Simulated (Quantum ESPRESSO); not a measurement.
# CaMn2P2: parallel and opposed starts

A self-consistent run ends on one state, which hangs on the start. Several orders of CaMn2P2 are started in Quantum ESPRESSO and their energies compared.

Calculated with Quantum ESPRESSO 7.5; PBE; plane waves with GBRV 1.5 PBE potentials, no spin-orbit coupling.

**1. The structure**

The structure is trigonal, space group P-3m1 (No. 164). The conventional cell has a = 3.795 Å, b = 3.795 Å, c = 6.782 Å, α = 90.00°, β = 90.00°, γ = 120.00°. Nearest to Ca lie 6 P at 2.91 Å. Nearest to Mn lie 4 P at 2.27 to 2.30 Å. Nearest to P lie 4 Mn at 2.27 to 2.30 Å and 3 Ca at 2.91 Å. Farther neighbours are not listed.

The cell comes from Materials Project 2023-11-01, a database of computed structures, and need not be the stable phase.

**2. Run 1 (ferro ++)**

The signs are those of the starting moments on the seeded atoms, the atoms that are given a moment.

The input, pw.in:

```
&CONTROL
  calculation = 'scf'
  prefix = 'pwscf'
  outdir = './tmp'
  pseudo_dir = './pseudo'
  disk_io = 'nowf'
/
&SYSTEM
  ibrav = 0
  celldm(1) = 8
  nat = 5
  ntyp = 3
  ecutwfc = 40
  ecutrho = 280
  nbnd = 38
  occupations = 'smearing'
  smearing = 'fd'
  degauss = 0.00367493
  nspin = 2
  starting_magnetization(1) = 0
  starting_magnetization(2) = 0.2333
  starting_magnetization(3) = 0
/
&ELECTRONS
  conv_thr = 1d-08
  electron_maxstep = 150
  mixing_beta = 0.3
/
ATOMIC_SPECIES
Ca     40.0780 ca_pbe_v1.uspp.F.UPF
Mn     54.9380 mn_pbe_v1.5.uspp.F.UPF
P      30.9738 p_pbe_v1.5.uspp.F.UPF
CELL_PARAMETERS alat
   0.8963336499612    0.0000000000000    0.0000000000000
  -0.4481668249806    0.7762477111383    0.0000000000000
   0.0000000000000    0.0000000000000    1.6019548509155
ATOMIC_POSITIONS crystal
Ca      0.0000000000    0.0000000000    0.0000000000
Mn      0.3333333300    0.6666666700    0.6166500000
Mn      0.6666666700    0.3333333300    0.3833500000
P       0.6666666700    0.3333333300    0.7180050000
P       0.3333333300    0.6666666700    0.2819950000
K_POINTS automatic
10 10 6 0 0 0
```

Launch:

```
$ OMP_NUM_THREADS=1 mpirun -n 4 pw.x -nk 4 -in pw.in > pw.out
```

Output:

```text
Program PWSCF v.7.5 starts

     Message from routine setup:
     using ibrav=0 with symmetry is DISCOURAGED, use correct ibrav instead

     K-points division:     npool     =       4
     Subspace diagonalization in iterative solution of the eigenvalue problem:

     G-vector sticks info
     --------------------
     sticks:   dense  smooth     PW     G-vecs:    dense   smooth      PW
     Sum        1003     571    163                44991    19485    3143

     Using Slab Decomposition

     bravais-lattice index     =            0
     lattice parameter (alat)  =       8.0000  a.u.
     unit-cell volume          =     570.6769 (a.u.)^3
     number of atoms/cell      =            5
     number of atomic types    =            3
     number of electrons       =        50.00
     number of Kohn-Sham states=           38
     kinetic-energy cutoff     =      40.0000  Ry
     charge density cutoff     =     280.0000  Ry
     scf convergence threshold =      1.0E-08
     mixing beta               =       0.3000
     number of iterations used =            8  plain     mixing
     Exchange-correlation=  SLA  PW   PBX  PBC
                           (   1   4   3   4   0   0   0)

     celldm(1)=   8.000000  celldm(2)=   0.000000  celldm(3)=   0.000000
     celldm(4)=   0.000000  celldm(5)=   0.000000  celldm(6)=   0.000000

     crystal axes: (cart. coord. in units of alat)
               a(1) = (   0.896334   0.000000   0.000000 )
               a(2) = (  -0.448167   0.776248   0.000000 )
               a(3) = (   0.000000   0.000000   1.601955 )

     reciprocal axes: (cart. coord. in units 2 pi/alat)
               b(1) = (  1.115656  0.644124 -0.000000 )
               b(2) = (  0.000000  1.288249  0.000000 )
               b(3) = (  0.000000 -0.000000  0.624237 )

     PseudoPot. # 1 for Ca read from file:
     ca_pbe_v1.uspp.F.UPF
     Pseudo is Ultrasoft + core correction, Zval = 10.0
     Generated by new atomic code, or converted to UPF format
     Using radial grid of  845 points,  6 beta functions with:
                l(1) =   0
                l(2) =   0
                l(3) =   1
                l(4) =   1
                l(5) =   2
                l(6) =   2
     Q(r) pseudized with  8 coefficients,  rinner =    1.500   1.500   1.500
                                                       1.500   1.500

     PseudoPot. # 2 for Mn read from file:
     mn_pbe_v1.5.uspp.F.UPF
     Pseudo is Ultrasoft + core correction, Zval = 15.0
     Generated by new atomic code, or converted to UPF format
     Using radial grid of  859 points,  6 beta functions with:
                l(1) =   0
                l(2) =   0
                l(3) =   1
                l(4) =   1
                l(5) =   2
                l(6) =   2
     Q(r) pseudized with  8 coefficients,  rinner =    0.950   0.950   0.950
                                                       0.950   0.950

     PseudoPot. # 3 for P  read from file:
     p_pbe_v1.5.uspp.F.UPF
     Pseudo is Ultrasoft + core correction, Zval =  5.0
     Generated by new atomic code, or converted to UPF format
     Using radial grid of  903 points,  6 beta functions with:
                l(1) =   0
                l(2) =   0
                l(3) =   1
                l(4) =   1
                l(5) =   2
                l(6) =   2
     Q(r) pseudized with  8 coefficients,  rinner =    1.300   1.300   1.300
                                                       1.300   1.300

     atomic species   valence    mass     pseudopotential
     Ca               10.00    40.07800     Ca( 1.00)
     Mn               15.00    54.93800     Mn( 1.00)
     P                 5.00    30.97380     P ( 1.00)

     Starting magnetic structure
     atomic species   magnetization
     Ca              0.000
     Mn              0.233
     P               0.000

     12 Sym. Ops., with inversion, found

   Cartesian axes

     site n.     atom                  positions (alat units)
         1        Ca     tau(   1) = (   0.0000000   0.0000000   0.0000000  )
         2        Mn     tau(   2) = (  -0.0000000   0.5174985   0.9878455  )
         3        Mn     tau(   3) = (   0.4481668   0.2587492   0.6141094  )
         4        P      tau(   4) = (   0.4481668   0.2587492   1.1502116  )
         5        P      tau(   5) = (  -0.0000000   0.5174985   0.4517433  )

     number of k points=    72  Fermi-Dirac smearing, width (Ry)=  0.0037
                       cart. coord. in units 2pi/alat
        k(    1) = (   0.0000000   0.0000000   0.0000000), wk =   0.0016667
        k(    2) = (   0.0000000   0.0000000   0.1040396), wk =   0.0033333
        k(    3) = (   0.0000000   0.0000000   0.2080791), wk =   0.0033333
        k(    4) = (   0.0000000   0.0000000  -0.3121187), wk =   0.0016667
        k(    5) = (   0.0000000   0.1288249   0.0000000), wk =   0.0100000
        [... 67 further k-points ...]

     Dense  grid:    44991 G-vectors     FFT dimensions: (  40,  40,  72)

     Smooth grid:    19485 G-vectors     FFT dimensions: (  30,  30,  54)

     Check: negative core charge=   -0.000031
     Generating pointlists ...
     new r_m :   0.2834 (alat units)  2.2669 (a.u.) for type    1
     new r_m :   0.2211 (alat units)  1.7691 (a.u.) for type    2
     new r_m :   0.2211 (alat units)  1.7691 (a.u.) for type    3

     Initial potential from superposition of free atoms

     starting charge      48.9941, renormalised to      50.0000
     Starting wfcs are   44 randomized atomic wfcs

     Self-consistent Calculation

     iteration #  1     ecut=    40.00 Ry     beta= 0.30
     Davidson diagonalization with overlap
     ethr =  1.00E-02,  avg # of iterations =  3.8

     total energy              =    -528.19585003 Ry
     estimated scf accuracy    <       1.74865300 Ry

     total magnetization       =     4.39 Bohr mag/cell
     absolute magnetization    =     4.84 Bohr mag/cell

     iteration #  2     ecut=    40.00 Ry     beta= 0.30
     Davidson diagonalization with overlap
     ethr =  3.50E-03,  avg # of iterations =  2.5

     total energy              =    -528.36120925 Ry
     estimated scf accuracy    <       1.67700757 Ry

     total magnetization       =     4.34 Bohr mag/cell
     absolute magnetization    =     5.03 Bohr mag/cell

     iteration #  3     ecut=    40.00 Ry     beta= 0.30
     Davidson diagonalization with overlap
     ethr =  3.35E-03,  avg # of iterations =  1.1

     total energy              =    -528.59737078 Ry
     estimated scf accuracy    <       0.24165664 Ry

     total magnetization       =     4.61 Bohr mag/cell
     absolute magnetization    =     5.19 Bohr mag/cell

     [... further iterations left out ...]

     iteration # 11     ecut=    40.00 Ry     beta= 0.30
     Davidson diagonalization with overlap
     ethr =  1.13E-08,  avg # of iterations =  1.9

     total energy              =    -528.63462057 Ry
     estimated scf accuracy    <       0.00000118 Ry

     total magnetization       =     3.95 Bohr mag/cell
     absolute magnetization    =     4.50 Bohr mag/cell

     iteration # 12     ecut=    40.00 Ry     beta= 0.30
     Davidson diagonalization with overlap
     ethr =  2.37E-09,  avg # of iterations =  2.4

     total energy              =    -528.63462134 Ry
     estimated scf accuracy    <       0.00000022 Ry

     total magnetization       =     3.94 Bohr mag/cell
     absolute magnetization    =     4.50 Bohr mag/cell

     iteration # 13     ecut=    40.00 Ry     beta= 0.30
     Davidson diagonalization with overlap
     ethr =  4.32E-10,  avg # of iterations =  2.2

     total energy              =    -528.63462143 Ry
     estimated scf accuracy    <       0.00000005 Ry

     total magnetization       =     3.94 Bohr mag/cell
     absolute magnetization    =     4.49 Bohr mag/cell

     iteration # 14     ecut=    40.00 Ry     beta= 0.30
     Davidson diagonalization with overlap
     ethr =  9.68E-11,  avg # of iterations =  3.3

     Magnetic moment per site  (integrated on atomic sphere of radius R)
     atom   1 (R=0.283)  charge=  8.3552  magn= -0.0037
     atom   2 (R=0.221)  charge= 12.8533  magn=  1.9047
     atom   3 (R=0.221)  charge= 12.8533  magn=  1.9047
     atom   4 (R=0.221)  charge=  2.6926  magn= -0.0820
     atom   5 (R=0.221)  charge=  2.6926  magn= -0.0820

     End of self-consistent calculation

     Number of k-points >= 100: set verbosity='high' to print the bands.

     the Fermi energy is    11.0404 ev

!    total energy              =    -528.63462152 Ry
     estimated scf accuracy    <          4.9E-09 Ry
     smearing contrib. (-TS)   =      -0.00191964 Ry
     internal energy E=F+TS    =    -528.63270188 Ry

     The total energy is F=E-TS. E is the sum of the following terms:
     one-electron contribution =    -340.10649612 Ry
     hartree contribution      =     188.78590342 Ry
     xc contribution           =     -77.14100155 Ry
     ewald contribution        =    -300.17110763 Ry

     total magnetization       =     3.94 Bohr mag/cell
     absolute magnetization    =     4.49 Bohr mag/cell

     convergence has been achieved in  14 iterations

=------------------------------------------------------------------------------=
   JOB DONE.
=------------------------------------------------------------------------------=
```

Run time: 83 s. Hardware: 4 MPI ranks of Intel Xeon Platinum 8259CL at 2.50GHz (Skylake/Cascade Lake), shared host; peak memory 0.68 GiB; 5.5 min of CPU time.

Spin moment in the atom's sphere by atom:

```tsv
atom	spin moment in the atom's sphere (μB)
Ca1	0.00
Mn2	1.90
Mn3	1.90
P4	-0.08
P5	-0.08
```

This step gave:

```yaml
smearing_term_ts: 0.02612 eV
magnetization: 3.941 μB
absolute_magnetization: 4.493 μB
final_state: ferromagnetic
```

**3. Run 2, typed as antiferro +−**

pw.in: that of step 2 with these lines changed.

```diff
@@ -11,6 +11,6 @@
   nat = 5
-  ntyp = 3
+  ntyp = 4
   ecutwfc = 40
   ecutrho = 280
-  nbnd = 38
+  nbnd = 34
   occupations = 'smearing'
@@ -21,3 +21,4 @@
   starting_magnetization(2) = 0.2333
-  starting_magnetization(3) = 0
+  starting_magnetization(3) = -0.2333
+  starting_magnetization(4) = 0
 /
@@ -30,3 +31,4 @@
 Ca     40.0780 ca_pbe_v1.uspp.F.UPF
-Mn     54.9380 mn_pbe_v1.5.uspp.F.UPF
+Mn1    54.9380 mn_pbe_v1.5.uspp.F.UPF
+Mn2    54.9380 mn_pbe_v1.5.uspp.F.UPF
 P      30.9738 p_pbe_v1.5.uspp.F.UPF
@@ -38,4 +40,4 @@
 Ca      0.0000000000    0.0000000000    0.0000000000
-Mn      0.3333333300    0.6666666700    0.6166500000
-Mn      0.6666666700    0.3333333300    0.3833500000
+Mn1     0.3333333300    0.6666666700    0.6166500000
+Mn2     0.6666666700    0.3333333300    0.3833500000
 P       0.6666666700    0.3333333300    0.7180050000
```

Output:

```text
[banner, memory and clock lines left out]
Program PWSCF v.7.5 starts

     Message from routine setup:
     using ibrav=0 with symmetry is DISCOURAGED, use correct ibrav instead

     bravais-lattice index     =            0
     lattice parameter (alat)  =       8.0000  a.u.
     unit-cell volume          =     570.6769 (a.u.)^3
     number of atoms/cell      =            5
     number of atomic types    =            4
     number of electrons       =        50.00
     number of Kohn-Sham states=           34
     kinetic-energy cutoff     =      40.0000  Ry
     charge density cutoff     =     280.0000  Ry
     scf convergence threshold =      1.0E-08
     mixing beta               =       0.3000
     number of iterations used =            8  plain     mixing
     Exchange-correlation=  SLA  PW   PBX  PBC
                           (   1   4   3   4   0   0   0)

     celldm(1)=   8.000000  celldm(2)=   0.000000  celldm(3)=   0.000000
     celldm(4)=   0.000000  celldm(5)=   0.000000  celldm(6)=   0.000000

     crystal axes: (cart. coord. in units of alat)
               a(1) = (   0.896334   0.000000   0.000000 )
               a(2) = (  -0.448167   0.776248   0.000000 )
               a(3) = (   0.000000   0.000000   1.601955 )

     reciprocal axes: (cart. coord. in units 2 pi/alat)
               b(1) = (  1.115656  0.644124 -0.000000 )
               b(2) = (  0.000000  1.288249  0.000000 )
               b(3) = (  0.000000 -0.000000  0.624237 )

     PseudoPot. # 1 for Ca read from file:
     ca_pbe_v1.uspp.F.UPF
     Pseudo is Ultrasoft + core correction, Zval = 10.0

     PseudoPot. # 2 for Mn read from file:
     mn_pbe_v1.5.uspp.F.UPF
     Pseudo is Ultrasoft + core correction, Zval = 15.0

     PseudoPot. # 3 for Mn read from file:
     mn_pbe_v1.5.uspp.F.UPF
     Pseudo is Ultrasoft + core correction, Zval = 15.0

     PseudoPot. # 4 for P  read from file:
     p_pbe_v1.5.uspp.F.UPF
     Pseudo is Ultrasoft + core correction, Zval =  5.0

     atomic species   valence    mass     pseudopotential
     Ca               10.00    40.07800     Ca( 1.00)
     Mn1              15.00    54.93800     Mn( 1.00)
     Mn2              15.00    54.93800     Mn( 1.00)
     P                 5.00    30.97380     P ( 1.00)

     Starting magnetic structure
     atomic species   magnetization
     Ca              0.000
     Mn1             0.233
     Mn2            -0.233
     P               0.000

      6 Sym. Ops. (no inversion) found

   Cartesian axes

     site n.     atom                  positions (alat units)
         1        Ca     tau(   1) = (   0.0000000   0.0000000   0.0000000  )
         2        Mn1    tau(   2) = (  -0.0000000   0.5174985   0.9878455  )
         3        Mn2    tau(   3) = (   0.4481668   0.2587492   0.6141094  )
         4        P      tau(   4) = (   0.4481668   0.2587492   1.1502116  )
         5        P      tau(   5) = (  -0.0000000   0.5174985   0.4517433  )

     number of k points=    72  Fermi-Dirac smearing, width (Ry)=  0.0037
                       cart. coord. in units 2pi/alat
        k(    1) = (   0.0000000   0.0000000   0.0000000), wk =   0.0016667
        k(    2) = (   0.0000000   0.0000000   0.1040396), wk =   0.0033333
        k(    3) = (   0.0000000   0.0000000   0.2080791), wk =   0.0033333
        k(    4) = (   0.0000000   0.0000000  -0.3121187), wk =   0.0016667
        k(    5) = (   0.0000000   0.1288249   0.0000000), wk =   0.0100000
        [... 67 further k-points ...]

     Dense  grid:    44991 G-vectors     FFT dimensions: (  40,  40,  72)

     Smooth grid:    19485 G-vectors     FFT dimensions: (  30,  30,  54)

     Check: negative core charge=   -0.000031
     Generating pointlists ...
     new r_m :   0.2834 (alat units)  2.2669 (a.u.) for type    1
     new r_m :   0.2211 (alat units)  1.7691 (a.u.) for type    2
     new r_m :   0.2211 (alat units)  1.7691 (a.u.) for type    3
     new r_m :   0.2211 (alat units)  1.7691 (a.u.) for type    4

     Initial potential from superposition of free atoms

     starting charge      48.9941, renormalised to      50.0000
     Starting wfcs are   44 randomized atomic wfcs

     Self-consistent Calculation

     iteration #  1     ecut=    40.00 Ry     beta= 0.30
     Davidson diagonalization with overlap
     ethr =  1.00E-02,  avg # of iterations =  2.8

     total energy              =    -528.31651869 Ry
     estimated scf accuracy    <       1.44877273 Ry

     total magnetization       =    -0.00 Bohr mag/cell
     absolute magnetization    =     5.85 Bohr mag/cell

     iteration #  2     ecut=    40.00 Ry     beta= 0.30
     Davidson diagonalization with overlap
     ethr =  2.90E-03,  avg # of iterations =  2.4

     total energy              =    -528.46232070 Ry
     estimated scf accuracy    <       0.95971634 Ry

     total magnetization       =     0.00 Bohr mag/cell
     absolute magnetization    =     5.57 Bohr mag/cell

     [... further iterations left out ...]

     iteration # 17     ecut=    40.00 Ry     beta= 0.30
     Davidson diagonalization with overlap
     ethr =  9.69E-11,  avg # of iterations =  2.0

     total energy              =    -528.63660631 Ry
     estimated scf accuracy    <       0.00000002 Ry

     total magnetization       =    -0.00 Bohr mag/cell
     absolute magnetization    =     5.73 Bohr mag/cell

     iteration # 18     ecut=    40.00 Ry     beta= 0.30
     Davidson diagonalization with overlap
     ethr =  4.07E-11,  avg # of iterations =  2.1

     Magnetic moment per site  (integrated on atomic sphere of radius R)
     atom   1 (R=0.283)  charge=  8.3513  magn=  0.0000
     atom   2 (R=0.221)  charge= 12.8468  magn=  2.4185
     atom   3 (R=0.221)  charge= 12.8469  magn= -2.4185
     atom   4 (R=0.221)  charge=  2.7128  magn= -0.0235
     atom   5 (R=0.221)  charge=  2.7128  magn=  0.0235

     End of self-consistent calculation

     Number of k-points >= 100: set verbosity='high' to print the bands.

     the Fermi energy is    11.1444 ev

!    total energy              =    -528.63660632 Ry
     estimated scf accuracy    <          1.6E-09 Ry
     smearing contrib. (-TS)   =      -0.00265946 Ry
     internal energy E=F+TS    =    -528.63394685 Ry

     The total energy is F=E-TS. E is the sum of the following terms:
     one-electron contribution =    -339.98957795 Ry
     hartree contribution      =     188.80048406 Ry
     xc contribution           =     -77.27374534 Ry
     ewald contribution        =    -300.17110763 Ry

     total magnetization       =     0.00 Bohr mag/cell
     absolute magnetization    =     5.73 Bohr mag/cell

     convergence has been achieved in  18 iterations
```

Wall time 97 s (4 MPI ranks); peak memory 0.67 GiB; 6.5 min of CPU time.

Spin moment in the atom's sphere by atom:

```tsv
atom	spin moment in the atom's sphere (μB)
Ca1	0.00
Mn2	2.42
Mn3	-2.42
P4	-0.02
P5	0.02
```

Read from the output:

* smearing term TS: 0.03618 eV
* magnetization: 0 μB
* absolute magnetization: 5.732 μB
* final state: antiferromagnetic

[end of part 1 of 2]

[Logs and program files are shortened in this print: banners, set-up blocks, solver, clock and traceback lines can be left out without a mark of their own.]

[Logs are printed without paths, hosts, clocks, repeated set-up lines and the standing remarks that a program may print on its own settings, such as how far it seeks lower states.]

[Hosts, paths, dates, database ids (printed as entryN), source tags and the programs' standing remarks are cut or masked in the printed files.]

[Where a cell is said to come from a database of computed structures, the database is the Materials Project.]
